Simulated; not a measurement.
**Charge state 0 of Cd_i (6-fold void) in CdSe (P6_3mc)**

Wanted: the geometry of Cd_i (6-fold void) at charge 0 in CdSe (P6_3mc), and the states that it brings. We take a cell of 72 host atoms with 1 Cd put in.

Program: an electronic-structure code. Level of theory: plane-wave PAW DFT, r2SCAN and PBEsol; relaxation and single points of a defect supercell. Results are calculated unless marked as measured.

### Step 1. Starting point

The cell holds 73 atoms: 37 Cd and 36 Se. Its edges and angles: a = 13.023 Å, b = 13.023 Å, c = 14.159 Å, α = 90.0°, β = 90.0°, γ = 120.0°. It derives from CdSe (space group P6_3mc). Nearest the centre at fractional (0.278, 0.722, 0.094): Cd73 at 0.00 Å, Cd18 at 2.54 Å, Se24 at 2.54 Å, Cd41 at 2.55 Å, Se43 at 2.55 Å, Se11 at 2.55 Å, Cd9 at 2.55 Å, Cd42 at 3.98 Å.

Coordinates:

```xyz
73
Lattice="13.0227 0.0000 0.0000 -6.5113 11.2780 0.0000 0.0000 0.0000 14.1593" Properties=species:S:1:pos:R:3 pbc="T T T"
Cd    0.0000    2.5062    0.0004
Cd    2.1704    1.2531    3.5402
Se    0.0000    2.5062    2.6615
Se    2.1704    1.2531    6.2014
Cd    0.0000    2.5062    7.0801
Cd    2.1704    1.2531   10.6199
Se    0.0000    2.5062    9.7412
Se    2.1704    1.2531   13.2810
Cd   -2.1704    6.2655    0.0004
Cd    0.0000    5.0124    3.5402
Se   -2.1704    6.2655    2.6615
Se    0.0000    5.0124    6.2014
Cd   -2.1704    6.2655    7.0801
Cd    0.0000    5.0124   10.6199
Se   -2.1704    6.2655    9.7412
Se    0.0000    5.0124   13.2810
Cd   -4.3409   10.0249    0.0004
Cd   -2.1704    8.7718    3.5402
Se   -4.3409   10.0249    2.6615
Se   -2.1704    8.7718    6.2014
Cd   -4.3409   10.0249    7.0801
Cd   -2.1704    8.7718   10.6199
Se   -4.3409   10.0249    9.7412
Se   -2.1704    8.7718   13.2810
Cd    4.3409    2.5062    0.0004
Cd    6.5113    1.2531    3.5402
Se    4.3409    2.5062    2.6615
Se    6.5113    1.2531    6.2014
Cd    4.3409    2.5062    7.0801
Cd    6.5113    1.2531   10.6199
Se    4.3409    2.5062    9.7412
Se    6.5113    1.2531   13.2810
Cd    2.1704    6.2655    0.0004
Cd    4.3409    5.0124    3.5402
Se    2.1704    6.2655    2.6615
Se    4.3409    5.0124    6.2014
Cd    2.1704    6.2655    7.0801
Cd    4.3409    5.0124   10.6199
Se    2.1704    6.2655    9.7412
Se    4.3409    5.0124   13.2810
Cd    0.0000   10.0249    0.0004
Cd    2.1704    8.7718    3.5402
Se    0.0000   10.0249    2.6615
Se    2.1704    8.7718    6.2014
Cd    0.0000   10.0249    7.0801
Cd    2.1704    8.7718   10.6199
Se    0.0000   10.0249    9.7412
Se    2.1704    8.7718   13.2810
Cd    8.6818    2.5062    0.0004
Cd   10.8522    1.2531    3.5402
Se    8.6818    2.5062    2.6615
Se   10.8522    1.2531    6.2014
Cd    8.6818    2.5062    7.0801
Cd   10.8522    1.2531   10.6199
Se    8.6818    2.5062    9.7412
Se   10.8522    1.2531   13.2810
Cd    6.5113    6.2655    0.0004
Cd    8.6818    5.0124    3.5402
Se    6.5113    6.2655    2.6615
Se    8.6818    5.0124    6.2014
Cd    6.5113    6.2655    7.0801
Cd    8.6818    5.0124   10.6199
Se    6.5113    6.2655    9.7412
Se    8.6818    5.0124   13.2810
Cd    4.3409   10.0249    0.0004
Cd    6.5113    8.7718    3.5402
Se    4.3409   10.0249    2.6615
Se    6.5113    8.7718    6.2014
Cd    4.3409   10.0249    7.0801
Cd    6.5113    8.7718   10.6199
Se    4.3409   10.0249    9.7412
Se    6.5113    8.7718   13.2810
Cd   -1.0773    8.1406    1.3310
```

The host's dielectric constants go in as inputs: (8.02, 8.02, 8.09) for the electrons alone, (11.43, 11.43, 12.09) with the ions, computed on the host (DFPT, PBEsol, on the r2SCAN cell), and a cell off the functional's own equilibrium shifts the ionic part.

The cell's shortest repeat is 13.0 Å.

### Step 2. Geometry, r2SCAN

Random displacements of about 0.05 Å break the site symmetry at the start, so that the relaxation can reach a distorted minimum if there is one. Forces are taken at one point at (¼, ¼, ¼).

q0.relax/input.yaml reads:

```yaml
crystal:
  lattice:
    - [4.34089859, 0.0, 0.0]
    - [-2.1704493, 3.75932846, 0.0]
    - [0.0, 0.0, 7.07966368]
  atoms:
    - { symbol: Cd, position: [0.33333333, 0.66666667, 5.722e-05] }
    - { symbol: Cd, position: [0.66666667, 0.33333333, 0.50005722] }
    - { symbol: Se, position: [0.33333333, 0.66666667, 0.37594278] }
    - { symbol: Se, position: [0.66666667, 0.33333333, 0.87594278] }
  supercell: [3, 3, 2]
  defects:
    - { interstitial: { symbol: Cd, position: [0.278183, 0.721817, 0.094] } }
basis:
  ecutwfc: 500
  xc_grid: 2
hamiltonian:
  xc: r2scan
  pseudopotentials: { kind: paw, paw: { folder: soft_1 } }
kpoints:
  mp_grid: { grid: [1, 1, 1], shift: [0.25, 0.25, 0.25] }
scf:
  occupations: { method: fixed }
  max_iter: 60
output:
  forces: true
  charged_corrections:
    epsilon: [8.02, 8.02, 8.09]
    static_epsilon: [11.43, 11.43, 12.09]
relax:
  f_tol: 0.02
  max_steps: 80
  random_displacement: { amplitude: 0.05, seed: 3709 }
checkpoint:
  write: "../q0.relax.run"
  compress: false
  write_wavefunctions: true
  write_every: 100000
```

Launch:

```sh
$ dft run input.yaml --threads 6 --pin off --max-ram 37683MiB --backend cuda --events-out ev --progress --plain --runs-dir out
```

Numbers of over 12 decimals in the logs are rounded to 6 here.

The log of the run:

```text
[... repeated set-up lines and file paths are left out, and long positions are rounded to six places ...]
Engine: dft, x86_64-unknown-linux-gnu
Pseudopotentials: kind: paw
Pseudopotential: Cd, paw, valence charge 20, recommended cutoff 500 eV (meta_gga), soft_1/Cd.paw
Pseudopotential: Se, paw, valence charge 16, recommended cutoff 500 eV (meta_gga), soft_1/Se.paw
Functional definition: r2SCAN
  parameter k0 = 0.174
  parameter k1 = 0.065
  parameter a1 = 4.9479
  exchange = r2scan_x(k0 = k0, k1 = k1, a1 = a1)
  correlation = r2scan_c
device memory: the entry about to start is reckoned to put 11.1 GiB on a device that reports 61.3 GiB free
GPU FFT provider: cuFFT
GPU libraries: cuBLAS 13.8.2, cuFFT 12.4.0, cuSOLVER 12.3.4
Crystal: 73 atoms, lattice volume = 2079.577 Å³
Basis set: ecut = 500 eV, 52785 PW (Γ), exchange–correlation on 192×192×216 points (8 copies of the dense FFT grid, shifted against one another)
Bands: 790, of which v1, the nominal top of the filled ones, is band 658 counted from 1 (657 counted from 0)
Symmetry: 1 space group operations
k-points: 1
Non-local potential: Cd, projectors of the file, l = 0: 3, l = 1: 2, l = 2: 2, l = 3: 1
Non-local potential: Se, projectors of the file, l = 0: 2, l = 1: 2, l = 2: 3, l = 3: 1
PAW form: soft (Blöchl's): semilocal exchange-correlation on the pseudo side does not see the compensation charge
PAW frozen core: Cd, regenerated for the run's functional (the file was generated under x = pbe(κ = 0.804, μ = 0.219515), c = pbe(β = 0.066725))
PAW frozen core: Se, regenerated for the run's functional (the file was generated under x = pbe(κ = 0.804, μ = 0.219515), c = pbe(β = 0.066725))
PAW one-centre angular grid: Cd, 590 points (default); XC on 160 Gauss nodes
PAW one-centre angular grid: Se, 590 points (default); XC on 160 Gauss nodes
Initial density: superposition of atomic densities (chi_scale 0.1, normalization cell, long waves kept (reshape's long-wave potential 0.24 eV rms))
Initial wavefunctions: pseudopotential atomic-orbital guess
GPU buffer pool allocated for 995328 grid points (all kernels)
GPU transforms: local potential and band sums: pruned to the plane-wave sphere, on 96×96×108
Functional: x = r2scan, c = r2scan; τ floored in thin density (d = 2e-4 eV/Å³)
SCF iter   1: F=—  HF=-503204.029238 eV  |F-HF|=—  |Δ(HF+E_count)|=         —  Δρ=5.13e-2  dr2=5.49e1  dr2_τ=1.41e-1  ethr=3.10e-3  ⟨swp⟩=4.0  Hψ=2221  notcnv=0  defer=129
preconditioner: auto → Resta (q_TF=auto, 2.528 Å⁻¹)  ε∞=3.5  [insulator: Δε(μ)=0.813 eV  Ē_g=13.236 eV  n_scr=562 (ndim 8)  ℏωp=20.9 eV  f_vac=0.171  ε∞_Penn≈3.5]
SCF iter   2: F=—  HF=-503189.455237 eV  |F-HF|=—  |Δ(HF+E_count)|=    1.46e1  Δρ=2.01e-2  dr2=5.74e0  dr2_τ=5.13e-1  ethr=3.10e-3  ⟨swp⟩=3.0  Hψ=1178  notcnv=0  defer=130
SCF iter   3: F=—  HF=-503188.737489 eV  |F-HF|=—  |Δ(HF+E_count)|=   7.18e-1  Δρ=8.64e-3  dr2=1.03e0  dr2_τ=1.43e-2  ethr=4.36e-4  ⟨swp⟩=3.0  Hψ=1532  notcnv=0  defer=128
SCF iter   4: F=—  HF=-503188.761520 eV  |F-HF|=—  |Δ(HF+E_count)|=   2.40e-2  Δρ=1.48e-3  dr2=1.11e-1  dr2_τ=2.26e-3  ethr=7.85e-5  ⟨swp⟩=3.0  Hψ=1177  notcnv=0  defer=130
SCF iter   5: F=—  HF=-503188.764764 eV  |F-HF|=—  |Δ(HF+E_count)|=   3.24e-3  Δρ=6.92e-4  dr2=1.74e-2  dr2_τ=5.44e-4  ethr=8.46e-6  ⟨swp⟩=4.0  Hψ=1288  notcnv=0  defer=130
SCF iter   6: F=—  HF=-503188.742049 eV  |F-HF|=—  |Δ(HF+E_count)|=   2.27e-2  Δρ=2.57e-4  dr2=2.16e-3  dr2_τ=5.03e-5  ethr=1.32e-6  ⟨swp⟩=2.0  Hψ=1390  notcnv=0  defer=130
SCF iter   7: F=—  HF=-503188.771912 eV  |F-HF|=—  |Δ(HF+E_count)|=   2.99e-2  Δρ=8.93e-5  dr2=3.76e-4  dr2_τ=1.11e-5  ethr=1.64e-7  ⟨swp⟩=2.0  Hψ=1282  notcnv=0  defer=129
SCF iter   8: F=—  HF=-503188.772009 eV  |F-HF|=—  |Δ(HF+E_count)|=   9.63e-5  Δρ=3.00e-5  dr2=2.13e-5  dr2_τ=4.52e-7  ethr=2.86e-8  ⟨swp⟩=2.0  Hψ=1283  notcnv=0  defer=130
SCF iter   9: F=-503188.772028 eV  HF=-503188.772028 eV  |F-HF|=2.70e-7  |Δ(HF+E_count)|=   1.89e-5  Δρ=8.08e-6  dr2=1.64e-6  dr2_τ=6.80e-8  ethr=7.60e-10  ⟨swp⟩=4.0  Hψ=2404  notcnv=0
SCF 1 converged in 9 iterations: F = -503188.772028 eV  dr2 = 1.64e-6
  greatest PAW one-centre occupation: 1.002 electrons in one spin orbital (limit 2), on the Cd atom at site 72 (counted from 0), in its partial waves of l = 0
relax step   1: F+E_penalty+E_count = -503188.77202789 eV  Δ(F+E_penalty+E_count) = +0.000e0 eV  max|allowed force component| = 2.476e0 eV/Å  Δτ_max = 0.0000 Å  (9 SCF iters, dr2 threshold 1.00e-5 eV, accepted)
[... the SCF cycles and remarks between the steps are left out from here to the last step ...]
relax step   2: F+E_penalty+E_count = -503191.01657094 eV  Δ(F+E_penalty+E_count) = -2.245e0 eV  max|allowed force component| = 9.707e-1 eV/Å  Δτ_max = 0.1949 Å  (7 SCF iters, dr2 threshold 1.00e-4 eV, accepted)
relax step   3: F+E_penalty+E_count = -503191.34113813 eV  Δ(F+E_penalty+E_count) = -3.246e-1 eV  max|allowed force component| = 7.980e-1 eV/Å  Δτ_max = 0.1949 Å  (6 SCF iters, dr2 threshold 5.89e-5 eV, accepted)
relax step   4: F+E_penalty+E_count = -503191.56700325 eV  Δ(F+E_penalty+E_count) = -2.259e-1 eV  max|allowed force component| = 6.865e-1 eV/Å  Δτ_max = 0.1950 Å  (6 SCF iters, dr2 threshold 9.79e-5 eV, accepted)
relax step   5: F+E_penalty+E_count = -503191.74955098 eV  Δ(F+E_penalty+E_count) = -1.825e-1 eV  max|allowed force component| = 5.572e-1 eV/Å  Δτ_max = 0.1940 Å  (6 SCF iters, dr2 threshold 1.00e-4 eV, accepted)
relax step   6: F+E_penalty+E_count = -503191.89272136 eV  Δ(F+E_penalty+E_count) = -1.432e-1 eV  max|allowed force component| = 3.970e-1 eV/Å  Δτ_max = 0.2000 Å  (6 SCF iters, dr2 threshold 1.00e-4 eV, accepted)
relax step   7: F+E_penalty+E_count = -503191.98240679 eV  Δ(F+E_penalty+E_count) = -8.969e-2 eV  max|allowed force component| = 1.698e-1 eV/Å  Δτ_max = 0.2000 Å  (6 SCF iters, dr2 threshold 8.01e-5 eV, accepted)
relax step   8: F+E_penalty+E_count = -503192.00163958 eV  Δ(F+E_penalty+E_count) = -1.923e-2 eV  max|allowed force component| = 2.695e-2 eV/Å  Δτ_max = 0.1171 Å  (7 SCF iters, dr2 threshold 5.27e-6 eV, accepted)
relax step   9: F+E_penalty+E_count = -503192.00179334 eV  Δ(F+E_penalty+E_count) = -1.538e-4 eV  max|allowed force component| = 3.841e-2 eV/Å  Δτ_max = 0.0185 Å  (8 SCF iters, accepted)
SCF iter   1: F=—  HF=-503191.954918 eV  |F-HF|=—  |Δ(HF+E_count)|=         —  Δρ=4.20e-4  dr2=3.09e-3  dr2_τ=3.51e-2  ethr=2.47e-6  ⟨swp⟩=5.0  Hψ=1848  notcnv=0  defer=130
SCF iter   2: F=—  HF=-503191.973568 eV  |F-HF|=—  |Δ(HF+E_count)|=   1.87e-2  Δρ=1.75e-4  dr2=2.89e-4  dr2_τ=3.37e-5  ethr=2.35e-7  ⟨swp⟩=2.0  Hψ=1538  notcnv=0  defer=130
SCF iter   3: F=—  HF=-503191.973455 eV  |F-HF|=—  |Δ(HF+E_count)|=   1.13e-4  Δρ=6.65e-5  dr2=4.81e-5  dr2_τ=5.65e-6  ethr=2.19e-8  ⟨swp⟩=2.0  Hψ=1321  notcnv=0  defer=128
SCF iter   4: F=—  HF=-503192.002332 eV  |F-HF|=—  |Δ(HF+E_count)|=   2.89e-2  Δρ=2.38e-5  dr2=1.06e-5  dr2_τ=3.02e-7  ethr=3.66e-9  ⟨swp⟩=2.0  Hψ=1321  notcnv=0  defer=127
SCF iter   5: F=—  HF=-503192.002338 eV  |F-HF|=—  |Δ(HF+E_count)|=   5.72e-6  Δρ=7.49e-6  dr2=1.87e-6  dr2_τ=2.66e-8  ethr=8.03e-10  ⟨swp⟩=2.0  Hψ=1289  notcnv=0  defer=127
SCF iter   6: F=—  HF=-503192.002338 eV  |F-HF|=—  |Δ(HF+E_count)|=   3.46e-7  Δρ=3.80e-6  dr2=3.79e-7  dr2_τ=2.13e-9  ethr=1.42e-10  ⟨swp⟩=2.0  Hψ=1286  notcnv=0  defer=127
SCF iter   7: F=-503192.002338 eV  HF=-503192.002338 eV  |F-HF|=1.19e-8  |Δ(HF+E_count)|=   2.29e-8  Δρ=1.53e-6  dr2=5.28e-8  dr2_τ=8.10e-10  ethr=7.60e-12  ⟨swp⟩=4.0  Hψ=2577  notcnv=0
SCF 10 converged in 7 iterations: F = -503192.002338 eV  dr2 = 5.28e-8
relax step  10: F+E_penalty+E_count = -503192.00233760 eV  Δ(F+E_penalty+E_count) = -5.443e-4 eV  max|allowed force component| = 6.191e-3 eV/Å  Δτ_max = 0.0111 Å  (7 SCF iters, accepted)
NSCF: frozen V_eff on 1 k-points
the band table was solved once a step of the walk had ended and its energy, with any forces and stress, was formed, with the checks that follow a solve (3169 applications of the Hamiltonian). They found nothing against the state; [...]
iter 1 solved again at ethr=4.02e-12 eV; its pass at ethr=3.10e-3 eV (dr2=5.29e-8 eV) is discarded
SCF iter   1: F=—  HF=-503192.002338 eV  |F-HF|=—  |Δ(HF+E_count)|=         —  Δρ=1.53e-6  dr2=5.28e-8  dr2_τ=8.12e-10  ethr=4.02e-12  ⟨swp⟩=2.0  Hψ=2851  notcnv=0
SCF iter   2: F=-503192.002338 eV  HF=-503192.002338 eV  |F-HF|=1.16e-10  |Δ(HF+E_count)|=   3.73e-9  Δρ=8.80e-7  dr2=1.88e-8  dr2_τ=6.58e-10  ethr=4.01e-12  ⟨swp⟩=3.0  Hψ=2067  notcnv=0
SCF 11 converged in 2 iterations: F = -503192.002338 eV  dr2 = 1.88e-8
NSCF: frozen V_eff on 1 k-points
the band table was solved once a step of the walk had ended and its energy, with any forces and stress, was formed, with the checks that follow a solve (2396 applications of the Hamiltonian). They found nothing against the state; [...]
SCF converged after 2 iterations
Free energy (F): -503192.002338 eV
Harris-Foulkes:  -503192.002338 eV  (|F-HF|=1.16e-10)
Internal energy: -503192.002338 eV  (E = F + TS)
E sigma→0 (E₀):  -503192.002338 eV
Fermi energy:    8.228024 eV
--- Per-component energies (eV) ---
  E_band       = -34345.182349
  E_kinetic    = 20303.047693
  E_local      = -244452.525311  (includes V_loc(G=0)·N_el)
  E_nonlocal   = -8252.467898
  E_hartree    = 118751.283795
  E_xc         = -8407.311045
  E_vxc        = -11513.842334  (∫ρ·V_xc dr)
  E_paw        = -229617.515730  (= ΣΔE_a)
  E_vpaw       = -28656.366009  (= ΣTr[D̂ρ^β])
  E_aug_tail   = 0.000213  (compensation charges beyond the density's cutoff)
  E_vtau       = 724.402971  (kinetic-family band-sum trace: ∫τ·v_τ [+ j·A + Jᵃ·Aᵃ] dr)
  E_ewald      = -151432.086399
  E_core_change = -84.427656  (= ΣΔE_core)
  E_smearing   = -0.000000  (= −TS)
  E_closure    = 0.000000  (closes the sum)
  Σ components = -503192.002338   (vs F -503192.002338, Δ=0.00e0)
--- Forces (eV/Å), atoms counted from 1 ---
  atom   1  Cd    -0.00215749     0.00235345    -0.00165595
  atom   2  Cd    -0.00053679     0.00116347    -0.00062084
  [... 6 atoms left out ...]
  atom   9  Cd     0.00396290     0.00028587    -0.00018787
  [... 1 atom left out ...]
  atom  11  Se    -0.00189253    -0.00197221    -0.00089142
  [... 4 atoms left out ...]
  atom  16  Se    -0.00428769    -0.00460786     0.00033131
  [... 1 atom left out ...]
  atom  18  Cd    -0.00288088     0.00101484     0.00074845
  [... 5 atoms left out ...]
  atom  24  Se    -0.00043672     0.00101358     0.00224858
  [... 16 atoms left out ...]
  atom  41  Cd     0.00154471    -0.00395284    -0.00075887
  atom  42  Cd     0.00218309    -0.00346682    -0.00072512
  atom  43  Se     0.00059424     0.00410537    -0.00053059
  [... 4 atoms left out ...]
  atom  48  Se     0.00136598     0.00620591     0.00053815
  [... 24 atoms left out ...]
  atom  73  Cd    -0.00018704    -0.00034945    -0.00250416
  max |Σ_I F_I| component: 8.93e-3 eV/Å
--- Band table (eV) ---
  k-point 0: bands = ["-97.6318", "-97.6305", "-97.6263", "-97.6151", [... 782 left out ...] "15.2160", "15.2772", "15.2898", "15.3242"]
--- Relaxed structure (10 steps of the walk, 10 accepted, 0 SCFs on fresh bases) ---
  F+E_penalty+E_count = -503192.00233760 eV   max|allowed force component| = 6.191e-3 eV/Å
  atoms:
    - { symbol: Cd, position: [0.109827, 0.222421, -0.001100] }
    - { symbol: Cd, position: [0.222458, 0.111818, 0.248875] }
    [... 6 atoms left out ...]
    - { symbol: Cd, position: [0.109622, 0.556413, -0.003349] }
    [... 1 atom left out ...]
    - { symbol: Se, position: [0.099551, 0.551507, 0.194868] }
    [... 4 atoms left out ...]
    - { symbol: Se, position: [0.218520, 0.439369, 0.930883] }
    [... 1 atom left out ...]
    - { symbol: Cd, position: [0.221014, 0.779748, 0.252139] }
    [... 5 atoms left out ...]
    - { symbol: Se, position: [0.218762, 0.781955, 0.932183] }
    [... 16 atoms left out ...]
    - { symbol: Cd, position: [0.444287, 0.891479, -0.003691] }
    - { symbol: Cd, position: [0.556151, 0.778773, 0.251495] }
    - { symbol: Se, position: [0.449099, 0.901174, 0.194827] }
    [... 4 atoms left out ...]
    - { symbol: Se, position: [0.560461, 0.781430, 0.930960] }
    [... 24 atoms left out ...]
    - { symbol: Cd, position: [0.333386, 0.667602, 0.097674] }
```

Wall time 42 s (1 × NVIDIA H100 80GB HBM3 with 6 threads of AMD EPYC 7R13 (Zen 3), shared host); peak memory 4.1 GiB.

The steps of the relaxation:

```
step  energy less that of the first step (eV)  largest force component (eV/Å)
   1                                   0.0000                          2.4755
   2                                  -2.2445                          0.9707
   3                                  -2.5691                          0.7980
   4                                  -2.7950                          0.6865
   5                                  -2.9775                          0.5572
   6                                  -3.1207                          0.3970
   7                                  -3.2104                          0.1698
   8                                  -3.2296                          0.0270
   9                                  -3.2298                          0.0384
  10                                  -3.2303                          0.0062
```

The atoms that moved most (Å, from the sites as typed, ahead of the random displacement, the mean shift of all atoms taken out):

```
atom      dx      dy      dz  length
Cd73   1.069  -0.612   0.049   1.233
Se43  -0.023   0.138   0.094   0.168
Se11  -0.128  -0.047   0.094   0.165
Cd26  -0.005   0.112   0.104   0.153
Cd58  -0.097  -0.049   0.100   0.148
Se35   0.092  -0.056   0.065   0.126
Cd34   0.071  -0.041   0.093   0.124
Se24  -0.076   0.046  -0.085   0.123
```

The largest force component ends at 0.0062 eV/Å, within the tolerance of 0.02 eV/Å. The energy fell by 3.23 eV, counted from the randomly displaced start.

Neighbours of Cd73 at the end:

```
atom  distance (Å)
 Cd9         2.901
Cd41         2.904
Cd33         2.907
Se35         2.951
Se43         2.972
Se11         2.975
Cd42         3.325
Cd10         3.332
Cd18         3.346
```

[end of part 1 of 2]

[Logs are printed without paths, hosts, clocks, repeated set-up lines and the standing remarks that a program may print on its own settings, such as how far it seeks lower states.]

[Hosts, paths, dates, database ids (printed as entryN), source tags and the programs' standing remarks are cut or masked in the printed files.]

[A defect's name tells the site on which it was built; relaxed atoms can leave that site.]

[For some hosts the program warned that the k-mesh of the response run may be too coarse for force constants and the static dielectric constant; such warnings are not shown here.]
